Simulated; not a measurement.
# Magnetic state of GdZn from several starts

Wanted: the moments of GdZn and the energy of each order that was tried.

Calculated with an electronic-structure code; PBE with U = 6 eV on Gd f; plane-wave spin-polarised DFT, collinear, PAW, self-consistent single point; PAW set soft_1.

The database entry behind the starting cell differs from later determinations by our own check (about 0.4 % long), so it need not match the best structure at ambient conditions.

**1. Starting point**

It takes space group Pm-3m (No. 221, cubic). The conventional cell has a = 3.618 Å, b = 3.618 Å, c = 3.618 Å, α = 90.00°, β = 90.00°, γ = 90.00°. Nearest to Gd lie 8 Zn at 3.13 Å. Nearest to Zn lie 8 Gd at 3.13 Å. Farther neighbours are not listed.

Coordinates:

```cif
data_structure
_symmetry_space_group_name_H-M 'P 1'
_symmetry_Int_Tables_number 1
_cell_length_a 3.6180
_cell_length_b 3.6180
_cell_length_c 3.6180
_cell_angle_alpha 90.000
_cell_angle_beta 90.000
_cell_angle_gamma 90.000
_cell_volume 47.36
loop_
_atom_site_label
_atom_site_type_symbol
_atom_site_fract_x
_atom_site_fract_y
_atom_site_fract_z
_atom_site_occupancy
Gd1 Gd 0.00000 0.00000 0.00000 1
Zn2 Zn 0.50000 0.50000 0.50000 1
```

**2. Start 1: ferro +**

The first start has every moment pointing the same way.

input.yaml

```yaml
crystal:
  lattice:
    - [3.618, 0.0, 0.0]
    - [0.0, 3.618, 0.0]
    - [0.0, 0.0, 3.618]
  atoms:
    - { symbol: Gd, position: [0.0, 0.0, 0.0], spin: 7.0 }
    - { symbol: Zn, position: [0.5, 0.5, 0.5] }
magnetization:
  spin_polarized: true
kpoints:
  mp_grid: { grid: [8, 8, 8] }
hamiltonian:
  xc: pbe
  hubbard:
    sites: [{ species: Gd, l: f, u_eff: 6.0 }]
    projectors: ortho-atomic
  pseudopotentials: { kind: paw, paw: { folder: soft_1 } }
scf:
  occupations: { method: fermi_dirac, width: 0.05 }
  lower_state_search: "off"
checkpoint:
  write: ground.run
  compress: false
  write_wavefunctions: false
  write_every: 100000
output:
  write_density: true
  write_potential: true
  elf: true
  volumetric_format: npy
```

On the command line:

```sh
$ dft run input.yaml --threads 4 --pin off --max-ram 8192MiB --backend cpu --events-out ev --progress --plain --runs-dir out
```

Numbers of over 12 decimals in the logs are rounded to 6 here.

What it wrote:

```text
Engine: dft, aarch64-unknown-linux-gnu
Pseudopotentials: kind: paw
Pseudopotential: Gd, paw, valence charge 18, recommended cutoff 420 eV (normal), soft_1/Gd.paw
Pseudopotential: Zn, paw, valence charge 12, recommended cutoff 420 eV (normal), soft_1/Zn.paw
Functional definition: PBE
  parameter kappa = 0.804
  parameter beta = 0.066725
  exchange = pbe_x(kappa = kappa, mu = beta*pi^2/3)
  correlation = pbe_c(beta = beta)
Crystal: 2 atoms, lattice volume = 47.359 Å³
Basis set: ecut = 420 eV, 925 PW (Γ)
Bands: 23, of which v1, the nominal top of the filled ones, is band 15 counted from 1 (14 counted from 0)
Symmetry: 48 space group operations
Space group: Pm-3m (ITA 221), of the structure as read, at distance tolerance 3.6e-5 Å
Magnetic group: BNS 221.92 (UNI 1594), of the structure as read, at distance tolerance 3.6e-5 Å
k-points: 35 of 512
Non-local potential: Gd, projectors of the file, l = 0: 3, l = 1: 2, l = 2: 2, l = 3: 3
Non-local potential: Zn, projectors of the file, l = 0: 2, l = 1: 2, l = 2: 3, l = 3: 1
PAW form: soft (Blöchl's): semilocal exchange-correlation on the pseudo side does not see the compensation charge
PAW one-centre angular grid: Gd, 590 points (default); XC on 64 Gauss nodes
PAW one-centre angular grid: Zn, 590 points (default); XC on 64 Gauss nodes
Initial density: superposition of atomic densities (chi_scale 0.1, normalization cell)
Starting moments: Σ|m| = 7 μB on 1 of 2 sites
Initial wavefunctions: pseudopotential atomic-orbital guess
Functional: x = pbe(κ = 0.804, μ = 0.219515), c = pbe(β = 0.066725)
SCF iter   1: F=—  HF=-12650.021796 eV  |F-HF|=—  |Δ(HF+E_count)|=         —  Δρ=2.48e-1 (↑1.88e-1 ↓2.48e-1)  dr2=2.07e0  dr2_m=2.04e1  M=8.008 μB ∫|m|=8.014 μB  β_m=1.00  ethr=3.10e-3  ⟨swp⟩=6.0  Hψ=7920  notcnv=0
preconditioner: auto → Kerker (q_TF=auto, 2.528 Å⁻¹)  [metal: Δε(μ)=0.041 eV  Ē_g=11.654 eV  σ=0.050 eV  W_gap=0.20  n_scr=18 (ndim 8)  ℏωp=28.6 eV  f_vac=0.000  D(μ)=0.97/eV (n_scr^D=6)]
spin=Collinear: Kerker preconditioning applied to the charge; magnetization (m = ρ↑ − ρ↓) channel mixes plain (no charge-response kernel on spin).
SCF iter   2: F=—  HF=-12646.662251 eV  |F-HF|=—  |Δ(HF+E_count)|=    3.36e0  Δρ=3.57e-2 (↑1.07e-2 ↓3.57e-2)  dr2=6.51e-1  dr2_m=1.26e-1  M=7.887 μB ∫|m|=7.892 μB  β_m=0.30  ethr=3.10e-3  ⟨swp⟩=3.0  Hψ=4113  notcnv=0  defer=62
SCF iter   3: F=—  HF=-12649.755106 eV  |F-HF|=—  |Δ(HF+E_count)|=    3.09e0  Δρ=1.95e-2 (↑1.15e-2 ↓1.95e-2)  dr2=9.84e-2  dr2_m=8.84e-2  M=7.863 μB ∫|m|=7.867 μB  β_m=1.00  ethr=2.17e-3  ⟨swp⟩=2.2  Hψ=3405  notcnv=0  defer=62
SCF iter   4: F=—  HF=-12650.785426 eV  |F-HF|=—  |Δ(HF+E_count)|=    1.03e0  Δρ=3.66e-3 (↑3.66e-3 ↓3.27e-3)  dr2=1.86e-2  dr2_m=2.26e-4  M=7.796 μB ∫|m|=7.801 μB  β_m=0.30  ethr=3.28e-4  ⟨swp⟩=3.0  Hψ=3865  notcnv=0  defer=62
SCF iter   5: F=—  HF=-12651.561794 eV  |F-HF|=—  |Δ(HF+E_count)|=   7.76e-1  Δρ=3.86e-3 (↑3.86e-3 ↓2.91e-3)  dr2=9.81e-3  dr2_m=9.67e-4  M=7.778 μB ∫|m|=7.783 μB  β_m=0.30  ethr=6.20e-5  ⟨swp⟩=2.9  Hψ=3469  notcnv=0  defer=62
SCF iter   6: F=—  HF=-12651.913240 eV  |F-HF|=—  |Δ(HF+E_count)|=   3.51e-1  Δρ=1.89e-3 (↑1.89e-3 ↓1.85e-3)  dr2=2.13e-3  dr2_m=7.71e-4  M=7.769 μB ∫|m|=7.773 μB  β_m=0.30  ethr=3.27e-5  ⟨swp⟩=2.5  Hψ=3286  notcnv=0  defer=62
Mixer restart at iter 6: flushing history
spin-set hold released at iteration 6 (site moments contracting): the magnetisation degrees of freedom join the quasi-Newton model from the next iteration; the mixer history was flushed
SCF iter   7: F=—  HF=-12652.088672 eV  |F-HF|=—  |Δ(HF+E_count)|=   1.75e-1  Δρ=1.90e-3 (↑1.48e-3 ↓1.90e-3)  dr2=1.71e-3  dr2_m=6.48e-4  M=7.760 μB ∫|m|=7.764 μB  β_m=0.65  ethr=7.10e-6  ⟨swp⟩=2.1  Hψ=3186  notcnv=0  defer=62
SCF iter   8: F=—  HF=-12652.264884 eV  |F-HF|=—  |Δ(HF+E_count)|=   1.76e-1  Δρ=1.36e-3 (↑1.36e-3 ↓6.28e-4)  dr2=2.95e-4  dr2_m=4.03e-4  M=7.729 μB ∫|m|=7.734 μB  β_m=0.61  ethr=5.70e-6  ⟨swp⟩=3.1  Hψ=3485  notcnv=0  defer=62
SCF iter   9: F=—  HF=-12652.264646 eV  |F-HF|=—  |Δ(HF+E_count)|=   2.38e-4  Δρ=4.01e-4 (↑3.44e-4 ↓4.01e-4)  dr2=1.88e-5  dr2_m=5.42e-5  M=7.729 μB ∫|m|=7.733 μB  β_m=0.70  ethr=9.84e-7  ⟨swp⟩=2.2  Hψ=3158  notcnv=0  defer=58
SCF iter  10: F=—  HF=-12652.264729 eV  |F-HF|=—  |Δ(HF+E_count)|=   8.36e-5  Δρ=1.97e-4 (↑1.97e-4 ↓1.32e-4)  dr2=1.07e-5  dr2_m=9.63e-6  M=7.725 μB ∫|m|=7.730 μB  β_m=0.85  ethr=6.27e-8  ⟨swp⟩=2.0  Hψ=2887  notcnv=0  defer=58
SCF iter  11: F=—  HF=-12652.264741 eV  |F-HF|=—  |Δ(HF+E_count)|=   1.15e-5  Δρ=4.03e-5 (↑4.03e-5 ↓3.18e-5)  dr2=1.35e-6  dr2_m=4.03e-7  M=7.723 μB ∫|m|=7.728 μB  β_m=0.93  ethr=3.57e-8  ⟨swp⟩=2.1  Hψ=2478  notcnv=0  defer=58
SCF iter  12: F=—  HF=-12652.264742 eV  |F-HF|=—  |Δ(HF+E_count)|=   8.46e-7  Δρ=9.02e-6 (↑9.02e-6 ↓8.54e-6)  dr2=1.47e-7  dr2_m=1.78e-8  M=7.722 μB ∫|m|=7.727 μB  β_m=0.96  ethr=4.50e-9  ⟨swp⟩=2.4  Hψ=2569  notcnv=0  defer=58
SCF iter  13: F=-12652.264742 eV  HF=-12652.264742 eV  |F-HF|=1.08e-9  |Δ(HF+E_count)|=   2.97e-8  Δρ=2.99e-6 (↑2.58e-6 ↓2.99e-6)  dr2=6.20e-9  dr2_m=1.64e-10  M=7.722 μB ∫|m|=7.726 μB  ethr=3.33e-10  ⟨swp⟩=7.5  Hψ=5942  notcnv=0
SCF 1 converged in 13 iterations: F = -12652.264742 eV  dr2 = 6.20e-9
  greatest PAW one-centre occupation: 0.997 electrons in one spin orbital (limit 2), on the Gd atom at site 0 (counted from 0), in its partial waves of l = 0
SCF converged after 13 iterations
Magnetization: 7.7219 μB (18.8610 up, 11.1390 down)
Absolute magnetization: 7.7269 μB (∫|ρ↑−ρ↓|, with the PAW one-centre terms)
Spin contamination: 0.0125 ħ² per cell (⟨S²⟩ above its minimum at these occupations)
Per-site moments (μB) at R_I (Å): [(7.294633, 1.292478), (0.054522, 1.292478)]
Free energy (F): -12652.264742 eV
Harris-Foulkes:  -12652.264742 eV  (|F-HF|=1.08e-9)
Internal energy: -12652.251123 eV  (E = F + TS)
E sigma→0 (E₀):  -12652.257932 eV
Entropy (-TS):   -0.013618 eV (-6.809 meV/atom)
Fermi energy:    11.832407 eV
--- Per-component energies (eV) ---
  E_band       = -1.237965
  E_kinetic    = 505.199678
  E_local      = -3938.983356  (includes V_loc(G=0)·N_el)
  E_nonlocal   = 1261.705154
  E_hartree    = 1548.236302
  E_xc         = -295.432913
  E_vxc        = -269.032034  (∫ρ·V_xc dr)
  E_hubbard    = 0.063713  (on-site DFT+U / exact-exchange correction)
  E_vhub       = -20.894677  (the Hubbard potential's part of the band-sum identity)
  E_paw        = -8401.197999  (= ΣΔE_a)
  E_vpaw       = -635.708897  (= ΣTr[D̂ρ^β])
  E_aug_tail   = -0.000231  (compensation charges beyond the density's cutoff)
  E_ewald      = -3331.841471
  E_smearing   = -0.013618  (= −TS)
  E_closure    = -0.000000  (closes the sum)
  Σ components = -12652.264742   (vs F -12652.264742, Δ=0.00e0)
--- Band table (eV; the first three rows and the last of 70) ---
  k-point 0 ↑: bands = [... 11 lower, 4.7406, 4.7787, 4.7787, 4.9761, 4.9761, 4.9761, 11.2433, 11.2433, ... 4 higher]
  k-point 1 ↑: bands = [... 11 lower, 4.7966, 4.8066, 4.9764, 4.9764, 4.9803, 4.9849, 11.2476, 11.2971, ... 4 higher]
  k-point 2 ↑: bands = [... 11 lower, 4.8384, 4.8718, 4.9774, 4.9774, 5.0058, 5.6626, 10.7760, 11.4359, ... 4 higher]
  k-point 34 ↓: bands = [... 11 lower, 10.2133, 11.1410, 14.8602, 14.8602, 14.8602, 14.9486, 14.9486, 14.9486, ... 4 higher]
Occupation matrices written to <dir>
```

Run time: 2.1 s. Hardware: 4 threads of Arm Neoverse V1, shared host; peak memory 0.4 GiB; 7.6 s of CPU time.

Reading the cycles: dr2 is the Hartree energy of the density residual (eV), the measure of convergence; HF is the Harris–Foulkes estimate of the energy, which meets the free energy F at convergence.

Site moment by atom:

```tsv
atom	site moment (μB)
Gd1	7.29
Zn2	0.05
```

The run ends ferromagnetic, with moments up to 7.29 μB.

Spin density in the ac plane at fractional y = 0.000, with atoms of Gd within 0.2 Å of it.

Ten even steps from '_' (0 e/Å³) to '@' (15 e/Å³), each cell a mean:
```
##==..__________________::++
--..______________________::
____________________________
____________________________
____________________________
____________________________
____________________________
____________________________
____________________________
____________________________
____________________________
::..______________________..
**==..__________________..==
@@**::__________________--##
```
Columns run along a (3.6 Å), rows up along c (3.6 Å). Atoms in or near the plane, at fractional coordinates: Gd at (0.00, 0.00).

Valence density in the ac plane at fractional y = 0.000, with atoms of Gd within 0.2 Å of it. It is the smooth field of the valence electrons, not physical close to the nuclei.

Values in e/Å³, 14 rows by 14 columns, each cell a mean:
```
13 10  5  2  1  0  0  0  0  0  1  2  6 11
 7  5  3  1  0  0  0  0  0  0  0  1  3  6
 3  2  1  0  0  0  0  0  0  0  0  1  1  2
 1  1  0  0  0  0  0  0  0  0  0  0  0  1
 0  0  0  0  0  0  0  0  0  0  0  0  0  0
 0  0  0  0  0  0  0  0  0  0  0  0  0  0
 0  0  0  0  0  0  0  0  0  0  0  0  0  0
 0  0  0  0  0  0  0  0  0  0  0  0  0  0
 0  0  0  0  0  0  0  0  0  0  0  0  0  0
 1  0  0  0  0  0  0  0  0  0  0  0  0  1
 2  1  1  0  0  0  0  0  0  0  0  0  1  2
 6  4  2  1  0  0  0  0  0  0  0  1  3  5
12  9  4  1  0  0  0  0  0  0  1  2  5 10
16 12  6  2  1  0  0  0  0  0  1  3  7 13
```
Columns run along a (3.6 Å), rows up along c (3.6 Å). Atoms in or near the plane, at fractional coordinates: Gd at (0.00, 0.00).

ELF in the ac plane at fractional y = 0.000, with atoms of Gd within 0.2 Å of it. It is the smooth field of the valence electrons, not physical close to the nuclei.

Values, 14 rows by 14 columns, each cell a mean:
```
0.32 0.57 0.77 0.69 0.40 0.15 0.14 0.17 0.13 0.19 0.47 0.75 0.75 0.50
0.71 0.76 0.76 0.58 0.28 0.13 0.17 0.21 0.15 0.14 0.34 0.66 0.77 0.75
0.77 0.74 0.63 0.36 0.16 0.14 0.23 0.28 0.20 0.13 0.19 0.45 0.66 0.75
0.52 0.45 0.30 0.15 0.13 0.21 0.33 0.38 0.30 0.18 0.12 0.19 0.34 0.47
0.21 0.18 0.14 0.13 0.20 0.31 0.41 0.44 0.39 0.28 0.18 0.13 0.14 0.19
0.13 0.13 0.16 0.23 0.32 0.41 0.46 0.47 0.45 0.39 0.30 0.20 0.15 0.13
0.16 0.18 0.22 0.31 0.39 0.45 0.48 0.48 0.47 0.44 0.38 0.28 0.21 0.17
0.14 0.15 0.18 0.26 0.35 0.43 0.47 0.48 0.46 0.41 0.33 0.23 0.17 0.14
0.16 0.15 0.13 0.15 0.23 0.35 0.43 0.45 0.41 0.31 0.21 0.14 0.13 0.15
0.44 0.38 0.25 0.14 0.14 0.23 0.35 0.39 0.32 0.20 0.13 0.16 0.28 0.40
0.72 0.67 0.53 0.28 0.14 0.15 0.26 0.31 0.23 0.13 0.15 0.36 0.58 0.69
0.76 0.77 0.74 0.53 0.25 0.13 0.18 0.22 0.16 0.14 0.30 0.63 0.76 0.77
0.42 0.63 0.77 0.67 0.38 0.15 0.15 0.18 0.13 0.18 0.45 0.74 0.76 0.57
0.08 0.42 0.76 0.72 0.44 0.16 0.14 0.16 0.13 0.21 0.52 0.77 0.71 0.32
```
Columns run along a (3.6 Å), rows up along c (3.6 Å). Atoms in or near the plane, at fractional coordinates: Gd at (0.00, 0.00).

**3. Run 2 (antiferro q=(1/2,1/2,1/2) +−)**

Wavevectors q are in fractions of the reciprocal vectors of the first cell as typed.

Now an order with opposed moments, at the same cutoff and smearing.

The cell is doubled to 4 atoms to hold this order.

input.yaml, the sections that differ from step 2:

```yaml
crystal:
  lattice:
    - [7.236, 0.0, 0.0]
    - [3.618, 3.618, 0.0]
    - [3.618, 0.0, 3.618]
  atoms:
    - { symbol: Gd, position: [0.0, 0.0, 0.0], spin: 7.0 }
    - { symbol: Gd, position: [0.5, 0.0, 0.0], spin: -7.0 }
    - { symbol: Zn, position: [0.75, 0.5, 0.5] }
    - { symbol: Zn, position: [0.25, 0.5, 0.5] }
kpoints:
  mp_grid: { grid: [4, 8, 8] }
# magnetization, hamiltonian, scf, checkpoint: as in step 2
# output: removed
```

What it wrote:

```text
[...]
Crystal: 4 atoms, lattice volume = 94.719 Å³
Basis set: ecut = 420 eV, 1837 PW (Γ)
Bands: 45, of which v1, the nominal top of the filled ones, is band 30 counted from 1 (29 counted from 0)
Symmetry: 48 space group operations
[...]
k-points: 19 of 256
[...]
Starting moments: Σ|m| = 14 μB on 2 of 4 sites
Starting magnetic order: antiferromagnet; a translation exchanges its spin sublattices: spin-degenerate at every k-point
[...]
SCF iter   1: F=—  HF=-25299.957160 eV  |F-HF|=—  |Δ(HF+E_count)|=         —  Δρ=2.21e-1 (↑2.21e-1 ↓2.21e-1)  dr2=4.15e0  dr2_m=4.10e1  M=0.000 μB ∫|m|=15.049 μB  β_m=1.00  ethr=3.10e-3  ⟨swp⟩=5.6  Hψ=3546  notcnv=0  defer=17
[...]
SCF iter   9: F=—  HF=-25304.291026 eV  |F-HF|=—  |Δ(HF+E_count)|=   8.73e-2  Δρ=7.47e-4 (↑7.47e-4 ↓7.47e-4)  dr2=4.45e-5  dr2_m=4.68e-4  M=0.000 μB ∫|m|=14.647 μB  β_m=0.30  ethr=3.34e-7  ⟨swp⟩=3.3  Hψ=2001  notcnv=0  defer=81
[...]
spin-set hold released at iteration 9 (settled: charge residual and site-moment steps within their bounds): the magnetisation degrees of freedom join the quasi-Newton model from the next iteration; the mixer history was flushed
SCF iter  10: F=—  HF=-25304.333472 eV  |F-HF|=—  |Δ(HF+E_count)|=   4.24e-2  Δρ=6.41e-4 (↑6.41e-4 ↓6.41e-4)  dr2=1.62e-5  dr2_m=3.51e-4  M=0.000 μB ∫|m|=14.643 μB  β_m=0.65  ethr=7.42e-8  ⟨swp⟩=3.1  Hψ=1815  notcnv=0  defer=84
[...]
SCF iter  15: F=-25304.376345 eV  HF=-25304.376345 eV  |F-HF|=2.26e-8  |Δ(HF+E_count)|=   5.11e-7  Δρ=5.00e-6 (↑5.00e-6 ↓5.00e-6)  dr2=6.02e-8  dr2_m=5.34e-9  M=0.000 μB ∫|m|=14.631 μB  ethr=1.67e-10  ⟨swp⟩=2.2  Hψ=2704  notcnv=0
SCF 1 converged in 15 iterations: F = -25304.376345 eV  dr2 = 6.02e-8
[...]
SCF converged after 15 iterations
Magnetization: 0.0000 μB (30.0000 up, 30.0000 down)
Absolute magnetization: 14.6333 μB (∫|ρ↑−ρ↓|, with the PAW one-centre terms)
[...]
Per-site moments (μB) at R_I (Å): [(7.158964, 1.292478), (-7.158964, 1.292478), (-7.769396288694439e-16, 1.292478), (7.769396288694436e-16, 1.292478)]
Free energy (F): -25304.376345 eV
[...]
Internal energy: -25304.333720 eV  (E = F + TS)
E sigma→0 (E₀):  -25304.355032 eV
Entropy (-TS):   -0.042625 eV (-10.656 meV/atom)
Fermi energy:    11.929559 eV
[...]
Occupation matrices written to <dir>
```

Run time: 2.5 s. Hardware: 4 threads; peak memory 0.56 GiB.

Site moment by atom:

```tsv
atom	site moment (μB)
Gd1	7.16
Gd2	-7.16
Zn3	0.00
Zn4	0.00
```

The run ends antiferromagnetic, with moments up to 7.16 μB, 38.3 meV an atom above the first run in free energy.

(Continued in part 2 of 2.)

[Logs and program files are shortened in this print: banners, set-up blocks, solver, clock and traceback lines can be left out without a mark of their own.]

[Logs are printed without paths, hosts, clocks, repeated set-up lines and the standing remarks that a program may print on its own settings, such as how far it seeks lower states.]

[Hosts, paths, dates, database ids (printed as entryN), source tags and the programs' standing remarks are cut or masked in the printed files.]

[Where a cell is said to come from a database of computed structures, the database is the Materials Project.]
